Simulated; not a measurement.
Records of electronic-structure calculations.

```
Polarisability and absorbance of two-dimensional MnS (model structure)
1.0
     4.47511    0.00000    0.00000
     0.00000    4.47511    0.00000
     0.00000    0.00000   17.31000
Mn S
2 2
Direct
  0.00000 0.50000 0.50000
  0.50000 0.00000 0.50000
  0.00000 0.00000 0.43324
  0.50000 0.50000 0.56676
# method: DFT, PBE+U, plane-wave PAW, default files, scalar-relativistic, independent-particle optical response without local fields (and 2 further levels or steps)
# program: unnamed code
# settings of one run: response mesh 12×12×1, line width 0.15 eV, cutoff 420 eV, Gaussian occupations, smearing width 0.02 eV, geometry relaxed, collinear spin, starting moments 4 4 0 0 μB
# cost: 3 runs, 2.4 min in all on 4 threads of Intel Xeon Platinum 8488C (Sapphire Rapids), shared host (the runs of this entry)
# notes: In doubt: warnings of the run leave room for a lower electronic state, so energies may not be the lowest and differences between runs may mislead. The run is spin-polarised, with a total moment of 10.00 μB a cell (absolute 10.00). Values taken over the cell’s volume include its vacuum. The program’s warnings: optics gap not shown off mesh and other magnetic order. Excitons and phonon-assisted transitions are missing, and so are local fields. The magnetic state comes from one start and need not be the lowest.
# gap on the path: 1.83 eV
# static polarisability along x: 1.82 Å
# onset (0.5 % absorbance, or the direct gap if higher): 2.66 eV
# strongest absorbance peak: 7.42 eV
# peak absorbance: 13.0 %
```

[Logs are printed without paths, hosts, clocks, repeated set-up lines and the standing remarks that a program may print on its own settings, such as how far it seeks lower states.]

[Hosts, paths, dates, database ids (printed as entryN), source tags and the programs' standing remarks are cut or masked in the printed files.]
